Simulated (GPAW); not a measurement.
## Rb2O (R-3m): G0W0 on several meshes in GPAW

How does the mesh move the gap of Rb2O (R-3m)?

Program: GPAW 26.7.0. Level of theory: LDA and many-body steps on it, plane waves. Results are calculated unless marked as measured.

## (1) The structure

The structure is trigonal, space group R-3m (No. 166). Conventional cell: a = 4.325 Å, b = 4.325 Å, c = 17.817 Å, α = 90.00°, β = 90.00°, γ = 120.00°. Rb has 3 O at 2.80 Å nearest. Nearest to O lie 6 Rb at 2.80 Å. Farther neighbours and most contacts between anions are not listed.

As a file:

```cif
data_structure
_symmetry_space_group_name_H-M 'R-3m:H'
_symmetry_Int_Tables_number 166
_cell_length_a 4.3250
_cell_length_b 4.3250
_cell_length_c 17.8170
_cell_angle_alpha 90.000
_cell_angle_beta 90.000
_cell_angle_gamma 120.000
_cell_volume 288.62
loop_
_atom_site_label
_atom_site_type_symbol
_atom_site_symmetry_multiplicity
_atom_site_Wyckoff_symbol
_atom_site_fract_x
_atom_site_fract_y
_atom_site_fract_z
_atom_site_occupancy
Rb1 Rb 6 c 0.33333 0.66667 0.92847 1
O1 O 3 a 0.00000 0.00000 0.00000 1
```

The cell and positions are those that the Materials Project relaxed with its own functionals (PBE, PBE+U or r2SCAN), kept fixed.

## (2) Empty states on the mesh, 4×4×4 mesh, 228 bands

This step: GPAW 26.7.0; DFT, LDA, plane waves, PAW.

The sums over transitions need many empty states on a uniform mesh; this step solves for them.

run.py

```python
import json
import numpy as np
from gpaw.mpi import world
from gpaw import GPAW

calc = GPAW('gs.gpw').fixed_density(kpts={'size': (4, 4, 4), 'gamma': True},
    nbands=266,
    convergence={'bands': 228},
    txt='nscf.txt')
calc.write('full.gpw', mode='all')
res = {}
kpts = calc.get_ibz_k_points()
res['kpts'] = kpts
res['eigenvalues'] = [calc.get_eigenvalues(kpt=k) for k in range(len(kpts))]
res['n_electrons'] = calc.get_number_of_electrons()

if world.rank == 0:
    with open('result.json', 'w') as f:
        json.dump(res, f, default=lambda x: x.tolist())
```

The run is started by

```bash
$ mpirun -n 4 gpaw python run.py
```

Numbers of over 12 decimals in the logs are rounded to 6 here.

Log:

```text
Diagonalizing LCAO Hamiltonian
Converting LCAO to pw mode
convergence criteria:
- Maximum integral of absolute [eigenst]ate change: 4e-08 eV^2 / valence electron
maximum number of iterations: 100

SCF iterations
|iter     |     time |      energy | eigst |  dens |
|iter:   1|  |             | +4.64 |       |
|iter:   2|  |             | +3.45 |       |
|iter:   3|  |             | +2.35 |       |
[...]
|iter:  14|  |             | -7.01 |       |
|iter:  15|  |             | -7.35 |       |
|iter:  16|  |             | -7.75c|       |
SCF steps: 16
  __  _  _
 | _ |_)|_||  |
 |__||  | ||/\| - 26.7.0

Input parameters:
  mode=PW(ecut=600.0),
  convergence={'bands': 228},
  gpts=array([40, 40, 40]),
  kpts=MonkhorstPack(size=(4, 4, 4), gamma=True),
  maxiter=100,
  nbands=266,
  occupations=Occupations(name='fermi-dirac', width=0.001, fixmagmom=False),
  parallel={},
  xc=XC(name='LDA')
# Writing to full.gpw (mode='all')
  [... matrices ...]

timing:  # [seconds]
  Total: 0.072  # ━━━━━━━━━━━━━━━━━━━━━━━━━━━━━━━━━━━━━━━━━━━━━━━━━━━━━━━━━━━
```

Wall time 2.8 min (4 MPI ranks of Arm Neoverse V2, shared host); peak memory 1.3 GiB; 11 min of CPU time.

This step gave:

```yaml
gap: 0.3449 eV
k_of_the_valence_top: 0.5, 0.5, 0
k_of_the_conduction_bottom: 0, 0, 0
least_direct_gap: 0.6973 eV
k_points_computed: 13
lowest_point_of_the_top_converged_band_above_the_valence_top: 91.6654 eV
```

On this mesh the gap is 0.345 eV.

## (3) 4×4×4

G0W0 replaces the xc potential by the self-energy, built once from these orbitals. Only a window of levels is corrected, while the sums run over the empty bands that the input names.

This step: G0W0 on LDA, plane waves, PAW.

run.py

```python
import json
import numpy as np
from gpaw.mpi import world
from gpaw.response.g0w0 import G0W0

gw = G0W0('full.gpw',
    filename='gw',
    kpts=[0, 10],
    bands=(10, 14),
    ecut=60,
    nbands=101,
    integrate_gamma='WS',
    ppa=True)
gw.calculate()
res = {mode: {k: v for k, v in r.items() if k != 'sigma_eskwn'}
       for mode, r in gw.all_results.items()}

if world.rank == 0:
    with open('result.json', 'w') as f:
        json.dump(res, f, default=lambda x: x.tolist())
```

The run is started by

```bash
$ mpirun -n 4 gpaw python run.py
```

Log:

```text
Using integrator: PointIntegrator
FrequencyGridDescriptor(from 0.000+0.000j to 0.000+27.211j eV, 2 points)
Nonperiodic BCs:  [False False False]
Using integrator: PointIntegrator
FrequencyGridDescriptor(from 0.000+0.000j to 0.000+27.211j eV, 2 points)
Nonperiodic BCs:  [False False False]
  ___  _ _ _
 |   || | | |
 | | || | | |
 |__ ||_____|
 |___|

BZ k-points: Symmetries present (total): 12

  [... matrices ...]
64 k-points: 4 x 4 x 4 Monkhorst-Pack grid + [1/8,1/8,1/8]
13 k-points in the irreducible part of the Brillouin zone
       k-points in crystal coordinates                weights
   0:     0.00000000    0.00000000    0.00000000          1/64
   1:     0.25000000    0.00000000   -0.25000000          6/64
   2:     0.25000000    0.00000000    0.00000000          6/64
   3:     0.25000000    0.25000000   -0.25000000          6/64
   4:     0.25000000    0.25000000    0.00000000          6/64
   5:     0.25000000    0.25000000    0.25000000          2/64
   6:     0.50000000    0.00000000    0.00000000          3/64
   7:     0.50000000    0.25000000   -0.25000000          6/64
   8:     0.50000000    0.25000000    0.00000000         12/64
   9:     0.50000000    0.25000000    0.25000000          6/64
          ...
  12:     0.50000000    0.50000000    0.50000000          1/64

Distributing spins, k-points and bands (1 x 2 x 4) over 4 processes
Number of blocks: 1

Quasi particle states:
k-points (IBZ indices): [0, 10]
Band range: (10, 14)
  [... matrices ...]
Computational parameters:
Plane wave cut-off: 60 eV
Number of bands: 101
Coulomb cutoff: None
Broadening: 0.1 eV

fxc modes: GW
Kernel: RPA
Using Godby-Needs plasmon-pole approximation:
  Fitting energy: i*E0, E0 = 1.000 Hartree
Summing all q:

Calculating screened Coulomb potential
No Coulomb truncation
FrequencyGridDescriptor(from 0.000+0.000j to 0.000+27.211j eV, 2 points)
Removing empty qpoint cache files...

Calculating chi0 body with:
    Ground state adapter containing:
    Number of spins: 1
    Number of kpoints: 64
    Number of irreducible kpoints: 13
    Number of completely occupied states: 12
    Number of partially occupied states: 12
    Occupied states memory: 11.71875 M / cpu

    Linear response parametrization:
    q_c: [0.0, 0.0, 0.0]
    Number of frequency points: 2
    Planewave cutoff: 60.0
    Number of bands: 101
    Number of planewaves: 103
    Broadening (eta): 1e-06
    comm.size: 4
    kncomm.size: 4
    blockcomm.size: 1

    Memory estimate of potentially large arrays:
        chi0_wGG: 0.323761 M / cpu
Integrating chi0 body.

Symmetries of q_c:
    Direct symmetries (Uq -> q): 12
    Indirect symmetries (TUq -> q): 0
In total 12 allowed symmetries.

  [... matrices ...]
13 groups of equivalent kpoints. 79.6875% reduction.

Integral kind: response function
Integrating chi0 head and wings.

Symmetries of q_c:
    Direct symmetries (Uq -> q): 12
    Indirect symmetries (TUq -> q): 0
In total 12 allowed symmetries.

  [... matrices ...]
13 groups of equivalent kpoints. 79.6875% reduction.

Integral kind: response function wings

Calculating chi0 body with:
    Ground state adapter containing:
    Number of spins: 1
    Number of kpoints: 64
    Number of irreducible kpoints: 13
    Number of completely occupied states: 12
    Number of partially occupied states: 12
    Occupied states memory: 11.71875 M / cpu

    Linear response parametrization:
[... the further q-points ...]

Results:
f:      Occupation numbers
eps:     KS-eigenvalues [eV]
vxc:     KS vxc [eV]
exx:     Exact exchange [eV]
sigma:   Self-energies [eV]
dsigma:  Self-energy derivatives
Z:       Renormalization factors
qp:      QP-energies [eV]

k-point 0 (0): (0.000, 0.000, 0.000)                GW
band       f     eps     vxc     exx   sigma  dsigma       Z      qp
                                                                   GW
  10   1.000   1.951 -17.983 -22.780   4.697  -0.383   0.723   1.878
  11   1.000   1.951 -17.983 -22.780   4.697  -0.383   0.723   1.878
  12   0.000   2.648  -7.441  -4.048  -2.906  -0.195   0.837   3.055
  13   0.000   6.768 -11.490  -7.089  -3.014  -0.219   0.821   7.906

k-point 1 (10): (0.500, 0.500, 0.000)                GW
band       f     eps     vxc     exx   sigma  dsigma       Z      qp
                                                                   GW
  10   1.000   2.196 -18.678 -23.537   4.795  -0.379   0.725   2.149
  11   1.000   2.304 -18.812 -23.491   4.608  -0.375   0.727   2.251
  12   0.000   4.882  -6.969  -3.054  -3.277  -0.192   0.839   5.417
  13   0.000   5.742 -10.444  -6.376  -2.909  -0.238   0.808   6.678
```

Elapsed: 2.4 min, on 4 MPI ranks; peak memory 2.1 GiB.

This step gave:

* G0W0 gap on the points computed: 0.8040 eV
* least direct G0W0 gap on the computed points: 1.177 eV
* Z at the valence top: 0.7272
* Z at the conduction bottom: 0.8367
* starting gap on the mesh: 0.3449 eV
* k of the valence top: 0.5, 0.5, 0
* k of the conduction bottom: 0, 0, 0

The gap on the mesh goes from 0.34 eV to 0.80 eV, a correction of +0.46 eV.

## (4) Empty states on the mesh, 2×2×2 mesh, 111 bands

This step: DFT, LDA, plane waves, PAW.

run.py

```python
import json
import numpy as np
from gpaw.mpi import world
from gpaw import GPAW

calc = GPAW('gs.gpw').fixed_density(kpts={'size': (2, 2, 2), 'gamma': True},
    nbands=129,
    convergence={'bands': 111},
    txt='nscf.txt')
calc.write('full.gpw', mode='all')
res = {}
kpts = calc.get_ibz_k_points()
res['kpts'] = kpts
res['eigenvalues'] = [calc.get_eigenvalues(kpt=k) for k in range(len(kpts))]
res['n_electrons'] = calc.get_number_of_electrons()

if world.rank == 0:
    with open('result.json', 'w') as f:
        json.dump(res, f, default=lambda x: x.tolist())
```

The run is started by

```bash
$ mpirun -n 4 gpaw python run.py
```

Log:

```text
Diagonalizing LCAO Hamiltonian
Converting LCAO to pw mode
convergence criteria:
- Maximum integral of absolute [eigenst]ate change: 4e-08 eV^2 / valence electron
maximum number of iterations: 100

SCF iterations
|iter     |     time |      energy | eigst |  dens |
|iter:   1|  |             | +4.24 |       |
|iter:   2|  |             | +3.00 |       |
|iter:   3|  |             | +1.85 |       |
[...]
|iter:  10|  |             | -6.41 |       |
|iter:  11|  |             | -6.91 |       |
|iter:  12|  |             | -7.57c|       |
SCF steps: 12
  __  _  _
 | _ |_)|_||  |
 |__||  | ||/\| - 26.7.0

Input parameters:
  mode=PW(ecut=600.0),
  convergence={'bands': 111},
  gpts=array([40, 40, 40]),
  kpts=MonkhorstPack(size=(2, 2, 2), gamma=True),
  maxiter=100,
  nbands=129,
  occupations=Occupations(name='fermi-dirac', width=0.001, fixmagmom=False),
  parallel={},
  xc=XC(name='LDA')
# Writing to full.gpw (mode='all')
  [... matrices ...]

timing:  # [seconds]
  Total: 0.032  # ━━━━━━━━━━━━━━━━━━━━━━━━━━━━━━━━━━━━━━━━━━━━━━━━━━━━━━━━━━━
```

Wall time 16 s (4 MPI ranks); peak memory 1 GiB; 64 s of CPU time.

Numbers from this step:

* gap: 0.3449 eV
* k of the valence top: 0.5, 0.5, 0
* k of the conduction bottom: 0, 0, 0
* least direct gap: 0.6973 eV
* k points computed: 4
* lowest point of the top converged band, above the valence top: 53.0843 eV

On this mesh the gap is 0.345 eV.

## (5) 2×2×2

This step: G0W0 on LDA, plane waves, PAW.

run.py

```python
import json
import numpy as np
from gpaw.mpi import world
from gpaw.response.g0w0 import G0W0

gw = G0W0('full.gpw',
    filename='gw',
    kpts=[0, 2],
    bands=(10, 14),
    ecut=60,
    nbands=101,
    integrate_gamma='WS',
    ppa=True)
gw.calculate()
res = {mode: {k: v for k, v in r.items() if k != 'sigma_eskwn'}
       for mode, r in gw.all_results.items()}

if world.rank == 0:
    with open('result.json', 'w') as f:
        json.dump(res, f, default=lambda x: x.tolist())
```

The run is started by

```bash
$ mpirun -n 4 gpaw python run.py
```

Log:

```text
Using integrator: PointIntegrator
FrequencyGridDescriptor(from 0.000+0.000j to 0.000+27.211j eV, 2 points)
Nonperiodic BCs:  [False False False]
Using integrator: PointIntegrator
FrequencyGridDescriptor(from 0.000+0.000j to 0.000+27.211j eV, 2 points)
Nonperiodic BCs:  [False False False]
  ___  _ _ _
 |   || | | |
 | | || | | |
 |__ ||_____|
 |___|

BZ k-points: Symmetries present (total): 12

  [... matrices ...]
8 k-points: 2 x 2 x 2 Monkhorst-Pack grid + [1/4,1/4,1/4]
4 k-points in the irreducible part of the Brillouin zone
       k-points in crystal coordinates                weights
   0:     0.00000000    0.00000000    0.00000000          1/8
   1:     0.50000000    0.00000000    0.00000000          3/8
   2:     0.50000000    0.50000000    0.00000000          3/8
   3:     0.50000000    0.50000000    0.50000000          1/8

Distributing spins, k-points and bands (1 x 2 x 4) over 4 processes
Number of blocks: 1

Quasi particle states:
k-points (IBZ indices): [0, 2]
Band range: (10, 14)
  [... matrices ...]
Computational parameters:
Plane wave cut-off: 60 eV
Number of bands: 101
Coulomb cutoff: None
Broadening: 0.1 eV

fxc modes: GW
Kernel: RPA
Using Godby-Needs plasmon-pole approximation:
  Fitting energy: i*E0, E0 = 1.000 Hartree
Summing all q:

Calculating screened Coulomb potential
No Coulomb truncation
FrequencyGridDescriptor(from 0.000+0.000j to 0.000+27.211j eV, 2 points)
Removing empty qpoint cache files...

Calculating chi0 body with:
    Ground state adapter containing:
    Number of spins: 1
    Number of kpoints: 8
    Number of irreducible kpoints: 4
    Number of completely occupied states: 12
    Number of partially occupied states: 12
    Occupied states memory: 11.71875 M / cpu

    Linear response parametrization:
    q_c: [0.0, 0.0, 0.0]
    Number of frequency points: 2
    Planewave cutoff: 60.0
    Number of bands: 101
    Number of planewaves: 103
    Broadening (eta): 1e-06
    comm.size: 4
    kncomm.size: 4
    blockcomm.size: 1

    Memory estimate of potentially large arrays:
        chi0_wGG: 0.323761 M / cpu
Integrating chi0 body.

Symmetries of q_c:
    Direct symmetries (Uq -> q): 12
    Indirect symmetries (TUq -> q): 0
In total 12 allowed symmetries.

  [... matrices ...]
4 groups of equivalent kpoints. 50.0% reduction.

Integral kind: response function
Integrating chi0 head and wings.

Symmetries of q_c:
    Direct symmetries (Uq -> q): 12
    Indirect symmetries (TUq -> q): 0
In total 12 allowed symmetries.

  [... matrices ...]
4 groups of equivalent kpoints. 50.0% reduction.

Integral kind: response function wings

Calculating chi0 body with:
    Ground state adapter containing:
    Number of spins: 1
    Number of kpoints: 8
    Number of irreducible kpoints: 4
    Number of completely occupied states: 12
    Number of partially occupied states: 12
    Occupied states memory: 11.71875 M / cpu

    Linear response parametrization:
[... the further q-points ...]

Results:
f:      Occupation numbers
eps:     KS-eigenvalues [eV]
vxc:     KS vxc [eV]
exx:     Exact exchange [eV]
sigma:   Self-energies [eV]
dsigma:  Self-energy derivatives
Z:       Renormalization factors
qp:      QP-energies [eV]

k-point 0 (0): (0.000, 0.000, 0.000)                GW
band       f     eps     vxc     exx   sigma  dsigma       Z      qp
                                                                   GW
  10   1.000   1.951 -17.983 -23.106   4.933  -0.387   0.721   1.814
  11   1.000   1.951 -17.983 -23.106   4.933  -0.387   0.721   1.814
  12   0.000   2.648  -7.441  -3.617  -3.380  -0.219   0.820   3.012
[...]
k-point 1 (2): (0.500, 0.500, 0.000)                GW
band       f     eps     vxc     exx   sigma  dsigma       Z      qp
                                                                   GW
[...]
12   0.000   4.882  -6.969  -2.892  -3.542  -0.220   0.820   5.321
  13   0.000   5.742 -10.444  -6.405  -3.076  -0.255   0.797   6.509
```

It took 13 s on 4 MPI ranks; peak memory 1.5 GiB; 51 s of CPU time.

This step gave:

- G0W0 gap on the points computed: 0.7437 eV
- least direct G0W0 gap on the computed points: 1.198 eV
- Z at the valence top: 0.7211
- Z at the conduction bottom: 0.8201
- starting gap on the mesh: 0.3449 eV
- k of the valence top: 0.5, 0.5, 0
- k of the conduction bottom: 0, 0, 0

Against G0W0 in GPAW (4×4×4 mesh, 101 bands, screening to 60 eV, Godby-Needs plasmon pole), the gap moves by −0.060 eV.

## (6) The runs together

Times are wall times on 4 MPI ranks of Arm Neoverse V2, shared host, good to a factor of about two.

```tsv
run	mesh	bands	screening cutoff (eV)	DFT gap (eV)	gap on the mesh (eV)	direct (eV)	time
4×4×4	4×4×4	101	60	0.345	0.804	1.177	2.4 min
2×2×2	2×2×2	101	60	0.345	0.744	1.198	13 s
```

## (7) Results

```json
{"4×4×4": "0.804 eV", "2×2×2": "0.744 eV", "known limits": "not at the basis limit; no spin-orbit coupling; coarse k mesh"}
```

What this shows: 2×2×2: −0.060 eV against 4×4×4. Bands and cutoff are finite, so the gap is not at the basis limit. The miss can reach some tenths of an eV and take either sign; the mesh is an error of its own. These stock PAW sets were not made for GW. In the G0W0 runs levels were corrected at 2 k points alone, so a gap called «on the mesh» is the least over those, and an edge elsewhere would be missed. The many-body steps are scalar-relativistic: spin-orbit coupling is not in them.

[Paths, hosts, dates, memory and timing lines, banners, echoed tables and standing remarks are left out of the program output.]

[Logs are printed without paths, hosts, clocks, repeated set-up lines and the standing remarks that a program may print on its own settings, such as how far it seeks lower states.]

[Runs of the session that timed out or met a known fault of the program may be left out.]

[Hosts, paths, dates, database ids (printed as entryN), source tags and the programs' standing remarks are cut or masked in the printed files.]
